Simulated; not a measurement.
# The substitutional impurity Li_Zn in ZnS (F-43m) at charge +1

Aim: the structure, spin and electronic states of Li_Zn in ZnS (F-43m) with charge +1. The model is a cell of 54 host atoms with 1 Zn taken out and 1 Li put in.

Program: an electronic-structure code. Level of theory: plane-wave PAW DFT, r2SCAN; relaxation and single points of a defect supercell at fixed charge in a uniform background. Results are calculated unless marked as measured.

## 1. Starting point

The cell holds 54 atoms: 26 Zn, 27 S and 1 Li. Its edges and angles: a = 11.435 Å, b = 11.435 Å, c = 11.435 Å, α = 60.0°, β = 60.0°, γ = 60.0°. It derives from ZnS (space group F-43m). Nearest the centre at fractional (0.667, 0.333, 0.667): Li47 at 0.00 Å, S22 at 2.33 Å, S40 at 2.33 Å, S24 at 2.33 Å, S28 at 2.33 Å, Zn11 at 3.81 Å, Zn51 at 3.81 Å, Zn43 at 3.81 Å. The cell carries charge +1.

Known beforehand: the electronic dielectric constant, 6.09, and the static one, 9.21, computed on the host (DFPT, PBEsol, on the r2SCAN cell), and a cell off the functional's own equilibrium shifts the ionic part.

The cell's shortest repeat is 11.4 Å.

The total moment is held at 2 μB.

## 2. Relaxation, r2SCAN

Each atom starts 0.05 Å or so off its site in a random direction: a symmetric start keeps its symmetry, and would miss off-centre moves and Jahn–Teller distortions. Forces are taken at one point at (¼, ¼, ¼). The cell holds 1 electron fewer than the neutral one, with a uniform background that keeps it neutral on the whole. The moment is locked at 2 μB to get this spin state; other moments, where tried, are runs of their own.

Contents of qp1_M2.relax/input.yaml:

```yaml
crystal:
  lattice:
    - [0.0, 8.08548368, 8.08548368]
    - [8.08548368, 0.0, 8.08548368]
    - [8.08548368, 8.08548368, 0.0]
  atoms:
    - { symbol: Zn, position: [0.0, 0.0, 0.0] }
    - { symbol: S, position: [0.25, 0.25, 0.25] }
    - { symbol: Zn, position: [0.0, 0.0, 0.33333333] }
    - { symbol: S, position: [0.25, 0.25, 0.58333333] }
    - { symbol: Zn, position: [0.0, 0.0, 0.66666667] }
    - { symbol: S, position: [0.25, 0.25, 0.91666667] }
    - { symbol: Zn, position: [0.0, 0.33333333, 0.0] }
    - { symbol: S, position: [0.25, 0.58333333, 0.25] }
    - { symbol: Zn, position: [0.0, 0.33333333, 0.33333333] }
    - { symbol: S, position: [0.25, 0.58333333, 0.58333333] }
    - { symbol: Zn, position: [0.0, 0.33333333, 0.66666667] }
    - { symbol: S, position: [0.25, 0.58333333, 0.91666667] }
    - { symbol: Zn, position: [0.0, 0.66666667, 0.0] }
    - { symbol: S, position: [0.25, 0.91666667, 0.25] }
    - { symbol: Zn, position: [0.0, 0.66666667, 0.33333333] }
    - { symbol: S, position: [0.25, 0.91666667, 0.58333333] }
    - { symbol: Zn, position: [0.0, 0.66666667, 0.66666667] }
    - { symbol: S, position: [0.25, 0.91666667, 0.91666667] }
    - { symbol: Zn, position: [0.33333333, 0.0, 0.0] }
    - { symbol: S, position: [0.58333333, 0.25, 0.25] }
    - { symbol: Zn, position: [0.33333333, 0.0, 0.33333333] }
    - { symbol: S, position: [0.58333333, 0.25, 0.58333333] }
    - { symbol: Zn, position: [0.33333333, 0.0, 0.66666667] }
    - { symbol: S, position: [0.58333333, 0.25, 0.91666667] }
    - { symbol: Zn, position: [0.33333333, 0.33333333, 0.0] }
    - { symbol: S, position: [0.58333333, 0.58333333, 0.25] }
    - { symbol: Zn, position: [0.33333333, 0.33333333, 0.33333333] }
    - { symbol: S, position: [0.58333333, 0.58333333, 0.58333333] }
    - { symbol: Zn, position: [0.33333333, 0.33333333, 0.66666667] }
    - { symbol: S, position: [0.58333333, 0.58333333, 0.91666667] }
    - { symbol: Zn, position: [0.33333333, 0.66666667, 0.0] }
    - { symbol: S, position: [0.58333333, 0.91666667, 0.25] }
    - { symbol: Zn, position: [0.33333333, 0.66666667, 0.33333333] }
    - { symbol: S, position: [0.58333333, 0.91666667, 0.58333333] }
    - { symbol: Zn, position: [0.33333333, 0.66666667, 0.66666667] }
    - { symbol: S, position: [0.58333333, 0.91666667, 0.91666667] }
    - { symbol: Zn, position: [0.66666667, 0.0, 0.0] }
    - { symbol: S, position: [0.91666667, 0.25, 0.25] }
    - { symbol: Zn, position: [0.66666667, 0.0, 0.33333333] }
    - { symbol: S, position: [0.91666667, 0.25, 0.58333333] }
    - { symbol: Zn, position: [0.66666667, 0.0, 0.66666667] }
    - { symbol: S, position: [0.91666667, 0.25, 0.91666667] }
    - { symbol: Zn, position: [0.66666667, 0.33333333, 0.0] }
    - { symbol: S, position: [0.91666667, 0.58333333, 0.25] }
    - { symbol: Zn, position: [0.66666667, 0.33333333, 0.33333333] }
    - { symbol: S, position: [0.91666667, 0.58333333, 0.58333333] }
    - { symbol: Li, position: [0.66666667, 0.33333333, 0.66666667] }
    - { symbol: S, position: [0.91666667, 0.58333333, 0.91666667] }
    - { symbol: Zn, position: [0.66666667, 0.66666667, 0.0] }
    - { symbol: S, position: [0.91666667, 0.91666667, 0.25] }
    - { symbol: Zn, position: [0.66666667, 0.66666667, 0.33333333] }
    - { symbol: S, position: [0.91666667, 0.91666667, 0.58333333] }
    - { symbol: Zn, position: [0.66666667, 0.66666667, 0.66666667] }
    - { symbol: S, position: [0.91666667, 0.91666667, 0.91666667] }
  host:
    repeats: [3, 3, 3]
    atoms:
      - { symbol: Zn, position: [0.0, 0.0, 0.0] }
      - { symbol: S, position: [0.75, 0.75, 0.75] }
total_charge: 1
basis:
  ecutwfc: 500
  xc_grid: 2
hamiltonian:
  xc: r2scan
  pseudopotentials: { kind: paw, paw: { folder: soft_1 } }
kpoints:
  mp_grid: { grid: [1, 1, 1], shift: [0.25, 0.25, 0.25] }
magnetization:
  spin_polarized: true
  initial_magnetization: 2
  spin_locking: { lock_magnetization: hard }
scf:
  occupations: { method: fixed }
  max_iter: 60
output:
  forces: true
  charged_corrections:
    epsilon: 6.09
    static_epsilon: 9.21
    defect_position: [0.666667, 0.333333, 0.666667]
relax:
  f_tol: 0.02
  max_steps: 80
  random_displacement: { amplitude: 0.05, seed: 5761 }
checkpoint:
  write: "../qp1_M2.relax.run"
  compress: false
  write_wavefunctions: true
  write_every: 100000
```

The run is started by

```
$ dft run input.yaml --threads 4 --pin off --max-ram 15073MiB --backend cpu --events-out ev --progress --plain --runs-dir out
```

Numbers of over 12 decimals in the logs are rounded to 6 here.

The log of the run:

```text
[... repeated set-up lines and file paths are left out, and long positions are rounded to six places ...]
Warning: This run holds its total moment fixed (magnetization.spin_locking.lock_magnetization: hard) and mixes its density by anderson or broyden (scf.mixing.algorithm, typed or taken by auto). [...]
Engine: dft, aarch64-unknown-linux-gnu
Pseudopotentials: kind: paw
Pseudopotential: Zn, paw, valence charge 12, recommended cutoff 500 eV (meta_gga), soft_1/Zn.paw
Pseudopotential: S, paw, valence charge 6, recommended cutoff 500 eV (meta_gga), soft_1/S.paw
Pseudopotential: Li, paw, valence charge 3, recommended cutoff 500 eV (meta_gga), soft_1/Li.paw
Functional definition: r2SCAN
  parameter k0 = 0.174
  parameter k1 = 0.065
  parameter a1 = 4.9479
  exchange = r2scan_x(k0 = k0, k1 = k1, a1 = a1)
  correlation = r2scan_c
Crystal: 54 atoms, lattice volume = 1057.178 Å³
Basis set: ecut = 500 eV, 26813 PW (Γ), exchange–correlation on 180×180×180 points (8 copies of the dense FFT grid, shifted against one another)
Bands: 293, of which v1, the nominal top of the filled ones, is band 238 counted from 1 (237 counted from 0)
Symmetry: 1 space group operations
k-points: 1
Non-local potential: Zn, projectors of the file, l = 0: 2, l = 1: 2, l = 2: 3, l = 3: 1
Non-local potential: S, projectors of the file, l = 0: 2, l = 1: 2, l = 2: 1
Non-local potential: Li, projectors of the file, l = 0: 3, l = 1: 2, l = 2: 1
PAW form: soft (Blöchl's): semilocal exchange-correlation on the pseudo side does not see the compensation charge
PAW frozen core: Zn, regenerated for the run's functional (the file was generated under x = pbe(κ = 0.804, μ = 0.219515), c = pbe(β = 0.066725))
PAW frozen core: S, regenerated for the run's functional (the file was generated under x = pbe(κ = 0.804, μ = 0.219515), c = pbe(β = 0.066725))
PAW one-centre angular grid: Zn, 590 points (default); XC on 160 Gauss nodes
PAW one-centre angular grid: S, 302 points (default); XC on 160 Gauss nodes
PAW one-centre angular grid: Li, 302 points (default); XC on 295 of its mesh's 2161 points in the sphere
Initial density: superposition of atomic densities (chi_scale 0.1, normalization cell, long waves kept (reshape's long-wave potential 0.06 eV rms))
Starting moments: Σ|m| = 2 μB on 54 of 54 sites
Initial wavefunctions: pseudopotential atomic-orbital guess
Functional: x = r2scan, c = r2scan; τ floored in thin density (d = 2e-4 eV/Å³)
SCF iter   1: F=—  HF=-111187.872482 eV  |F-HF|=—  |Δ(HF+E_count)|=         —  Δρ=3.22e-2 (↑2.94e-2 ↓3.22e-2)  dr2=2.24e1  dr2_τ=9.49e-2  dr2_m=4.97e-2  M=2.000 μB ∫|m|=2.032 μB  β_m=1.20  ethr=3.10e-3  ⟨swp⟩=5.0  Hψ=2146  notcnv=0  defer=96
preconditioner: auto → Resta (q_TF=auto, 2.389 Å⁻¹)  ε∞=5.3  [insulator: Δε(μ)=0.343 eV  Ē_g=12.028 eV  n_scr=258 (ndim 8)  ℏωp=24.9 eV  f_vac=0.000  ε∞_Penn≈5.3]
spin=Collinear: Resta preconditioning applied to the charge; magnetization (m = ρ↑ − ρ↓) channel mixes plain (no charge-response kernel on spin).
SCF iter   2: F=—  HF=-111184.693318 eV  |F-HF|=—  |Δ(HF+E_count)|=    3.18e0  Δρ=1.74e-2 (↑1.74e-2 ↓1.65e-2)  dr2=8.12e0  dr2_τ=1.38e-2  dr2_m=3.91e-3  M=2.000 μB ∫|m|=2.246 μB  β_m=1.20  ethr=3.10e-3  ⟨swp⟩=2.0  Hψ=965  notcnv=0  defer=102  κ⁻¹=1.0e0(r=1)
SCF iter   3: F=—  HF=-111184.306386 eV  |F-HF|=—  |Δ(HF+E_count)|=   3.87e-1  Δρ=5.94e-3 (↑5.82e-3 ↓5.94e-3)  dr2=1.43e0  dr2_τ=3.35e-3  dr2_m=7.31e-3  M=2.000 μB ∫|m|=2.320 μB  β_m=1.20  ethr=1.70e-3  ⟨swp⟩=2.0  Hψ=910  notcnv=0  defer=106  κ⁻¹=2.9e-2(r=2)
SCF iter   4: F=—  HF=-111184.234229 eV  |F-HF|=—  |Δ(HF+E_count)|=   7.22e-2  Δρ=2.70e-3 (↑2.67e-3 ↓2.70e-3)  dr2=3.06e-1  dr2_τ=9.37e-4  dr2_m=5.20e-3  M=2.000 μB ∫|m|=2.265 μB  β_m=1.20  ethr=3.00e-4  ⟨swp⟩=2.5  Hψ=1071  notcnv=0  defer=106  κ⁻¹=1.7e-2(r=3)
SCF iter   5: F=—  HF=-111184.324191 eV  |F-HF|=—  |Δ(HF+E_count)|=   9.00e-2  Δρ=1.76e-3 (↑1.76e-3 ↓1.58e-3)  dr2=7.52e-2  dr2_τ=4.16e-4  dr2_m=9.15e-4  M=2.000 μB ∫|m|=2.263 μB  β_m=1.20  ethr=6.44e-5  ⟨swp⟩=2.0  Hψ=918  notcnv=0  defer=106  κ⁻¹=7.3e-3(r=4)
SCF iter   6: F=—  HF=-111184.335231 eV  |F-HF|=—  |Δ(HF+E_count)|=   1.10e-2  Δρ=1.22e-3 (↑1.08e-3 ↓1.22e-3)  dr2=3.96e-2  dr2_τ=1.33e-4  dr2_m=2.10e-4  M=2.000 μB ∫|m|=2.263 μB  β_m=1.20  ethr=1.58e-5  ⟨swp⟩=2.0  Hψ=530  notcnv=0  defer=106  κ⁻¹=4.1e-4(r=5)
SCF iter   7: F=—  HF=-111184.332424 eV  |F-HF|=—  |Δ(HF+E_count)|=   2.81e-3  Δρ=4.82e-4 (↑4.56e-4 ↓4.82e-4)  dr2=6.15e-3  dr2_τ=5.44e-5  dr2_m=1.54e-4  M=2.000 μB ∫|m|=2.264 μB  β_m=1.20  ethr=8.32e-6  ⟨swp⟩=2.0  Hψ=708  notcnv=0  defer=106  κ⁻¹=2.0e-4(r=6)
SCF iter   8: F=—  HF=-111184.329920 eV  |F-HF|=—  |Δ(HF+E_count)|=   2.50e-3  Δρ=2.61e-4 (↑2.17e-4 ↓2.61e-4)  dr2=2.41e-3  dr2_τ=1.45e-5  dr2_m=4.60e-5  M=2.000 μB ∫|m|=2.270 μB  β_m=1.20  ethr=1.29e-6  ⟨swp⟩=2.0  Hψ=1038  notcnv=0  defer=106  κ⁻¹=6.3e-5(r=7)
SCF iter   9: F=—  HF=-111184.330741 eV  |F-HF|=—  |Δ(HF+E_count)|=   8.21e-4  Δρ=1.59e-4 (↑1.43e-4 ↓1.59e-4)  dr2=6.84e-4  dr2_τ=4.85e-6  dr2_m=1.25e-5  M=2.000 μB ∫|m|=2.270 μB  β_m=1.20  ethr=5.06e-7  ⟨swp⟩=2.0  Hψ=917  notcnv=0  defer=106  κ⁻¹=2.0e-5(r=8)
SCF iter  10: F=—  HF=-111184.331538 eV  |F-HF|=—  |Δ(HF+E_count)|=   7.97e-4  Δρ=1.05e-4 (↑9.87e-5 ↓1.05e-4)  dr2=2.41e-4  dr2_τ=7.60e-7  dr2_m=5.82e-7  M=2.000 μB ∫|m|=2.271 μB  β_m=1.20  ethr=1.44e-7  ⟨swp⟩=2.0  Hψ=915  notcnv=0  defer=106  κ⁻¹=6.5e-6(r=8)
SCF iter  11: F=—  HF=-111184.331694 eV  |F-HF|=—  |Δ(HF+E_count)|=   1.56e-4  Δρ=7.96e-5 (↑7.59e-5 ↓7.96e-5)  dr2=1.49e-4  dr2_τ=3.93e-7  dr2_m=4.97e-7  M=2.000 μB ∫|m|=2.271 μB  β_m=1.20  ethr=5.06e-8  ⟨swp⟩=2.0  Hψ=938  notcnv=0  defer=106  κ⁻¹=2.2e-5(r=8)
SCF iter  12: F=—  HF=-111184.331624 eV  |F-HF|=—  |Δ(HF+E_count)|=   6.99e-5  Δρ=2.32e-5 (↑2.16e-5 ↓2.32e-5)  dr2=1.74e-5  dr2_τ=4.90e-8  dr2_m=7.53e-8  M=2.000 μB ∫|m|=2.270 μB  β_m=1.20  ethr=3.13e-8  ⟨swp⟩=1.0  Hψ=489  notcnv=0  defer=106  κ⁻¹=9.7e-6(r=8)
SCF iter  13: F=-111184.331611 eV  HF=-111184.331603 eV  |F-HF|=7.89e-6  |Δ(HF+E_count)|=   2.09e-5  Δρ=1.22e-5 (↑1.18e-5 ↓1.22e-5)  dr2=2.49e-6  dr2_τ=1.67e-8  dr2_m=3.13e-8  M=2.000 μB ∫|m|=2.270 μB  ethr=2.10e-9  ⟨swp⟩=4.0  Hψ=1958  notcnv=0
SCF 1 converged in 13 iterations: F = -111184.331611 eV  dr2 = 2.49e-6
  greatest PAW one-centre occupation: 0.999 electrons in one spin orbital (limit 2), on the Li atom at site 46 (counted from 0), in its partial waves of l = 0
relax step   1: F+E_penalty+E_count = -111184.33161089 eV  Δ(F+E_penalty+E_count) = +0.000e0 eV  max|allowed force component| = 7.623e-1 eV/Å  Δτ_max = 0.0000 Å  (13 SCF iters, dr2 threshold 1.00e-5 eV, accepted)
[...]
SCF iter   4: F=—  HF=-111184.932709 eV  |F-HF|=—  |Δ(HF+E_count)|=   7.61e-5  Δρ=2.49e-5 (↑2.24e-5 ↓2.49e-5)  dr2=3.45e-5  dr2_τ=9.28e-8  dr2_m=2.36e-7  M=2.000 μB ∫|m|=2.274 μB  β_m=1.20  ethr=7.77e-8  ⟨swp⟩=2.5  Hψ=964  notcnv=0  defer=97  κ⁻¹=1.4e-3(r=3)
SCF iter   5: F=—  HF=-111184.933369 eV  |F-HF|=—  |Δ(HF+E_count)|=   6.61e-4  Δρ=1.78e-5 (↑1.78e-5 ↓1.76e-5)  dr2=1.92e-5  dr2_τ=3.37e-8  dr2_m=8.36e-9  M=2.000 μB ∫|m|=2.274 μB  β_m=1.20  ethr=7.24e-9  ⟨swp⟩=2.0  Hψ=498  notcnv=0  defer=97  κ⁻¹=1.0e-3(r=4)
SCF iter   6: F=—  HF=-111184.933373 eV  |F-HF|=—  |Δ(HF+E_count)|=   3.50e-6  Δρ=9.10e-6 (↑5.66e-6 ↓9.10e-6)  dr2=3.87e-6  dr2_τ=2.18e-8  dr2_m=1.05e-7  M=2.000 μB ∫|m|=2.274 μB  β_m=1.20  ethr=4.03e-9  ⟨swp⟩=2.0  Hψ=965  notcnv=0  defer=97  κ⁻¹=1.1e-4(r=5)
SCF iter   7: F=—  HF=-111184.933373 eV  |F-HF|=—  |Δ(HF+E_count)|=   1.51e-7  Δρ=5.12e-6 (↑5.12e-6 ↓4.91e-6)  dr2=1.81e-6  dr2_τ=3.71e-9  dr2_m=9.37e-9  M=2.000 μB ∫|m|=2.274 μB  β_m=1.20  ethr=8.12e-10  ⟨swp⟩=2.0  Hψ=705  notcnv=0  defer=97  κ⁻¹=1.1e-4(r=6)
SCF iter   8: F=—  HF=-111184.933373 eV  |F-HF|=—  |Δ(HF+E_count)|=   1.52e-7  Δρ=2.30e-6 (↑1.76e-6 ↓2.30e-6)  dr2=1.62e-7  dr2_τ=2.02e-9  dr2_m=1.05e-8  M=2.000 μB ∫|m|=2.274 μB  β_m=1.20  ethr=3.79e-10  ⟨swp⟩=2.5  Hψ=919  notcnv=0  defer=97  κ⁻¹=2.0e-5(r=7)
SCF iter   9: F=-111184.933373 eV  HF=-111184.933373 eV  |F-HF|=4.70e-8  |Δ(HF+E_count)|=   4.87e-8  Δρ=1.36e-6 (↑1.36e-6 ↓1.36e-6)  dr2=7.62e-8  dr2_τ=3.27e-10  dr2_m=1.50e-10  M=2.000 μB ∫|m|=2.274 μB  ethr=2.10e-11  ⟨swp⟩=4.0  Hψ=1780  notcnv=0
SCF 5 converged in 9 iterations: F = -111184.933373 eV  dr2 = 7.62e-8
relax step   5: F+E_penalty+E_count = -111184.93337324 eV  Δ(F+E_penalty+E_count) = -1.582e-3 eV  max|allowed force component| = 5.972e-3 eV/Å  Δτ_max = 0.0172 Å  (9 SCF iters, accepted)
NSCF: frozen V_eff on 1 k-points
the band table was solved once a step of the walk had ended and its energy, with any forces and stress, was formed, with the checks that follow a solve (2632 applications of the Hamiltonian). They found nothing against the state; [...]
iter 1 solved again at ethr=1.60e-11 eV; its pass at ethr=3.10e-3 eV (dr2=7.62e-8 eV) is discarded
SCF iter   1: F=—  HF=-111184.933373 eV  |F-HF|=—  |Δ(HF+E_count)|=         —  Δρ=1.36e-6 (↑1.36e-6 ↓1.36e-6)  dr2=7.62e-8  dr2_τ=3.27e-10  dr2_m=1.50e-10  M=2.000 μB ∫|m|=2.274 μB  β_m=1.20  ethr=1.60e-11  ⟨swp⟩=1.0  Hψ=1626  notcnv=0
SCF iter   2: F=-111184.933373 eV  HF=-111184.933373 eV  |F-HF|=3.30e-8  |Δ(HF+E_count)|=   2.63e-8  Δρ=1.03e-6 (↑1.03e-6 ↓1.03e-6)  dr2=4.33e-8  dr2_τ=1.71e-10  dr2_m=2.26e-11  M=2.000 μB ∫|m|=2.274 μB  ethr=1.60e-11  ⟨swp⟩=3.0  Hψ=1132  notcnv=0
SCF 6 converged in 2 iterations: F = -111184.933373 eV  dr2 = 4.33e-8
NSCF: frozen V_eff on 1 k-points
the band table was solved once a step of the walk had ended and its energy, with any forces and stress, was formed, with the checks that follow a solve (1779 applications of the Hamiltonian). They found nothing against the state; [...]
SCF converged after 2 iterations
Stability not checked: this state was not tested for a lower state beside it, because the mixer in use, unlike msr1, does not test its closes by its own steps (another_mixer; see scf.mixing.algorithm and scf.lower_state_search)
Magnetization: 2.0000 μB (239.0000 up, 237.0000 down)
Absolute magnetization: 2.2852 μB (∫|ρ↑−ρ↓|, with the PAW one-centre terms)
Spin contamination: 0.0018 ħ² per cell (⟨S²⟩ above its minimum at these occupations)
Per-site moments (μB) at R_I (Å): [(0.00626641, 0.958880), (0.059703, 0.959287), (0.0064413, 0.960577), [... 51 left out ...]
Free energy (F): -111184.933373 eV
Harris-Foulkes:  -111184.933373 eV  (|F-HF|=3.30e-8)
Internal energy: -111184.933373 eV  (E = F + TS)
E sigma→0 (E₀):  -111184.933373 eV
Fermi energy:    5.334117 (↑ 5.334117, ↓ 5.044971) eV
--- Per-component energies (eV) ---
  E_band       = -198.500513
  E_kinetic    = 6660.483724
  E_local      = -59910.638521  (includes V_loc(G=0)·N_el)
  E_nonlocal   = 22383.339926
  E_hartree    = 22926.963581
  E_xc         = -4085.600376
  E_vxc        = -3740.277401  (∫ρ·V_xc dr)
  E_paw        = -66502.566531  (= ΣΔE_a)
  E_vpaw       = -11627.108216  (= ΣTr[D̂ρ^β])
  E_aug_tail   = 0.001910  (compensation charges beyond the density's cutoff)
  E_vtau       = 181.772295  (kinetic-family band-sum trace: ∫τ·v_τ [+ j·A + Jᵃ·Aᵃ] dr)
  E_ewald      = -32649.205346
  E_core_change = -7.711740  (= ΣΔE_core)
  E_smearing   = -0.000000  (= −TS)
  E_closure    = -0.000000  (closes the sum)
  E_deformation_potential = 11.848052  (in the stress; not in F)
  Σ components = -111184.933373   (vs F -111184.933373, Δ=0.00e0)
--- Forces (eV/Å), atoms counted from 1 ---
  atom   1  Zn    -0.00009298    -0.00104396     0.00038010
  atom   2  S      0.00596605    -0.00009660     0.00084365
  [... 8 atoms left out ...]
  atom  11  Zn     0.00177710     0.00224715     0.00110792
  [... 10 atoms left out ...]
  atom  22  S      0.00250222     0.00059270    -0.00004432
  [... 1 atom left out ...]
  atom  24  S     -0.00106740     0.00259405     0.00236985
  atom  25  Zn     0.00118235    -0.00220462    -0.00012300
  [... 2 atoms left out ...]
  atom  28  S     -0.00008747     0.00232677     0.00131736
  [... 6 atoms left out ...]
  atom  35  Zn     0.00029646    -0.00317240     0.00057060
  [... 4 atoms left out ...]
  atom  40  S      0.00220313     0.00166980     0.00161558
  [... 2 atoms left out ...]
  atom  43  Zn    -0.00080882    -0.00087282     0.00022778
  [... 3 atoms left out ...]
  atom  47  Li    -0.00094935    -0.00433265    -0.00329551
  [... 5 atoms left out ...]
  atom  53  Zn    -0.00108583     0.00045471     0.00040899
  [... 1 atom left out ...]
  max |Σ_I F_I| component: 1.05e-3 eV/Å
--- Charged-cell corrections in eV (Makov–Payne, q = +1.000 e, ε = 9.210) ---
  F (periodic)     = -111184.933373  (uncorrected; the corrections below are reported, never added to it)
  E_corr1          = +0.221642  (monopole, q²α_M/2εL)
  F Makov-Payne    = -111184.711731  (F + E_corr1; no measured alignment; for a localised charge, not one spread in a band: unchecked)
  no potential alignment in this run, which stands beside a crystal: run the host's input off dft write-host-input, and read the two finished runs by dft place-levels (neither reads a slab, a wire or a sheet, whose cell leaves a vacuum)
--- Band table (eV) ---
  k-point 0 ↑: bands = ["-39.7940", "-8.2490", "-7.8755", "-7.6841", [... 285 left out ...] "12.7802", "12.7804", "12.8825", "12.8841"]
  k-point 0 ↓: bands = ["-39.7943", "-8.1819", "-7.8029", "-7.6110", [... 285 left out ...] "12.7994", "12.7996", "12.9060", "12.9134"]
--- Relaxed structure (5 steps of the walk, 4 accepted, 0 SCFs on fresh bases) ---
  F+E_penalty+E_count = -111184.93337324 eV   max|allowed force component| = 5.972e-3 eV/Å
  atoms:
    - { symbol: Zn, position: [-0.000495, 0.000428, -0.000664] }
    - { symbol: S, position: [0.250552, 0.250307, 0.250110] }
    [... 8 atoms left out ...]
    - { symbol: Zn, position: [0.000471, 0.331689, 0.664859] }
    [... 10 atoms left out ...]
    - { symbol: S, position: [0.583737, 0.250418, 0.583552] }
    [... 1 atom left out ...]
    - { symbol: S, position: [0.581756, 0.248416, 0.922289] }
    - { symbol: Zn, position: [0.335752, 0.331852, -0.000570] }
    [... 2 atoms left out ...]
    - { symbol: S, position: [0.581781, 0.589146, 0.581542] }
    [... 6 atoms left out ...]
    - { symbol: Zn, position: [0.335761, 0.666173, 0.665104] }
    [... 4 atoms left out ...]
    - { symbol: S, position: [0.922750, 0.248206, 0.581396] }
    [... 2 atoms left out ...]
    - { symbol: Zn, position: [0.665125, 0.331788, 0.000254] }
    [... 3 atoms left out ...]
    - { symbol: Li, position: [0.667797, 0.334075, 0.667259] }
    [... 5 atoms left out ...]
    - { symbol: Zn, position: [0.665101, 0.667100, 0.664975] }
    [... 1 atom left out ...]
```

Elapsed: 5.1 min, on 4 threads of Arm Neoverse V2, shared host; peak memory 4.9 GiB.

Relaxation path:

| step | energy less that of the first step (eV) | largest force component (eV/Å) |
| --- | --- | --- |
| 1 | 0.0000 | 0.7623 |
| 2 | -0.4347 | 0.3871 |
| 3 | -0.6002 | 0.0430 |
| 4 | -0.5994 | 0.0460 |
| 5 | -0.6018 | 0.0060 |

Relaxation step 4 was tried and not accepted.

The atoms that moved most (Å, from the sites as typed, ahead of the random displacement, the mean shift of all atoms taken out):

| atom | dx | dy | dz | length |
| --- | --- | --- | --- | --- |
| S40 | -0.032 | 0.031 | 0.031 | 0.055 |
| S28 | 0.031 | -0.029 | 0.031 | 0.053 |
| S24 | 0.031 | 0.031 | -0.029 | 0.052 |
| Zn41 | 0.019 | -0.031 | 0.019 | 0.041 |
| Zn45 | 0.019 | 0.018 | -0.031 | 0.040 |
| Zn29 | -0.031 | 0.018 | 0.018 | 0.040 |
| Zn11 | -0.029 | -0.013 | -0.013 | 0.035 |
| Zn53 | -0.012 | -0.028 | -0.013 | 0.033 |

The largest force component ends at 0.0060 eV/Å, within the tolerance of 0.02 eV/Å. The energy fell by 0.60 eV, counted from the randomly displaced start.

Neighbours of Li47 at the end:

| atom | distance (Å) |
| --- | --- |
| S22 | 2.347 |
| S40 | 2.380 |
| S24 | 2.381 |
| S28 | 2.381 |
| Zn11 | 3.777 |
| Zn43 | 3.780 |
| Zn53 | 3.780 |
| Zn37 | 3.796 |
| Zn9 | 3.796 |
| Zn51 | 3.796 |
| Zn5 | 3.796 |
| Zn35 | 3.797 |
| Zn25 | 3.798 |
| Zn41 | 3.800 |
| Zn45 | 3.800 |
| Zn29 | 3.803 |

(Continued in part 2 of 2.)

[Logs are printed without paths, hosts, clocks, repeated set-up lines and the standing remarks that a program may print on its own settings, such as how far it seeks lower states.]

[Hosts, paths, dates, database ids (printed as entryN), source tags and the programs' standing remarks are cut or masked in the printed files.]

[A defect's name tells the site on which it was built; relaxed atoms can leave that site.]

[For some hosts the program warned that the k-mesh of the response run may be too coarse for force constants and the static dielectric constant; such warnings are not shown here.]
